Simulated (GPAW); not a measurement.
Records of electronic-structure calculations.

```cif
data_csi
_symmetry_space_group_name_H-M 'Fm-3m'
_symmetry_Int_Tables_number 225
_cell_length_a 7.8102
_cell_length_b 7.8102
_cell_length_c 7.8102
_cell_angle_alpha 90.000
_cell_angle_beta 90.000
_cell_angle_gamma 90.000
_cell_volume 476.41
loop_
_atom_site_label
_atom_site_type_symbol
_atom_site_symmetry_multiplicity
_atom_site_Wyckoff_symbol
_atom_site_fract_x
_atom_site_fract_y
_atom_site_fract_z
_atom_site_occupancy
Cs1 Cs 4 a 0.00000 0.00000 0.00000 1
I1 I 4 b 0.50000 0.00000 0.00000 1
_calc_subject 'CsI (Fm-3m): G0W0 with GPAW, start to end'
_calc_method 'DFT, LDA, plane waves, PAW (and 1 further level or step)'
_calc_program 'GPAW 26.7.0'
_calc_settings_of_one_run 'cutoff 450 eV, GPAW PAW setups 1.2.1 data release, 4×4×4 k-mesh, nbands 151'
_calc_cost '3 runs, 66 s in all on 4 MPI ranks of Arm Neoverse V2, shared host (the runs of this entry)'
_calc_notes 'The cell and positions are those that the Materials Project relaxed with its own functionals (PBE, PBE+U or r2SCAN), kept fixed. This is not the form that CsI usually takes at ambient conditions. Limits: no spin-orbit coupling. Bands and cutoff are finite, so the gap is not at the basis limit. The miss can reach some tenths of an eV and take either sign; the mesh is an error of its own.'
_calc_lda_gap '3.54 eV, direct'
_calc_g0w0_gap_on_the_mesh '5.64 eV'
_calc_gw_settings '4×4×4 mesh, 141 bands, screening to 65 eV, Godby-Needs plasmon pole'
_calc_known_limits 'not at the basis limit; no spin-orbit coupling'
```

```cif
data_sralsih
_symmetry_space_group_name_H-M 'P3m1'
_symmetry_Int_Tables_number 156
_cell_length_a 4.2294
_cell_length_b 4.2294
_cell_length_c 4.9648
_cell_angle_alpha 90.000
_cell_angle_beta 90.000
_cell_angle_gamma 120.000
_cell_volume 76.91
loop_
_atom_site_label
_atom_site_type_symbol
_atom_site_symmetry_multiplicity
_atom_site_Wyckoff_symbol
_atom_site_fract_x
_atom_site_fract_y
_atom_site_fract_z
_atom_site_occupancy
Sr1 Sr 1 a 0.00000 0.00000 0.00018 1
Al1 Al 1 c 0.66667 0.33333 0.46043 1
Si1 Si 1 b 0.33333 0.66667 0.55473 1
H1 H 1 c 0.66667 0.33333 0.10765 1
_calc_subject 'A GW chain in GPAW: SrAlSiH (P3m1)'
_calc_method 'DFT, LDA, plane waves, PAW (and 1 further level or step)'
_calc_program 'GPAW 26.7.0'
_calc_settings_of_one_run 'cutoff 600 eV, GPAW PAW setups 1.2.1 data release, 3×3×2 k-mesh, nbands 268'
_calc_cost '3 runs, 51 s in all on 4 MPI ranks of Arm Neoverse V2, shared host (the runs of this entry)'
_calc_notes 'The cell and positions are those that the Materials Project relaxed with its own functionals (PBE, PBE+U or r2SCAN), kept fixed. Limits: no spin-orbit coupling. Bands and cutoff are finite, so the gap is not at the basis limit. The miss can reach some tenths of an eV and take either sign; the mesh is an error of its own. The 3×3×2 mesh is coarse for this cell, which bears on the long-range parts of exchange and screening.'
_calc_lda_gap '0.54 eV, indirect'
_calc_g0w0_gap_on_the_mesh '1.49 eV'
_calc_g0w0_gap_over_the_zone_rigid_shift '1.13 eV'
_calc_gw_settings '3×3×2 mesh, 120 bands, screening to 78 eV, Godby-Needs plasmon pole'
_calc_known_limits 'not at the basis limit; no spin-orbit coupling; coarse k mesh'
```

[Paths, hosts, dates, memory and timing lines, banners, echoed tables and standing remarks are left out of the program output.]

[Logs are printed without paths, hosts, clocks, repeated set-up lines and the standing remarks that a program may print on its own settings, such as how far it seeks lower states.]

[Runs of the session that timed out or met a known fault of the program may be left out.]

[Hosts, paths, dates, database ids (printed as entryN), source tags and the programs' standing remarks are cut or masked in the printed files.]
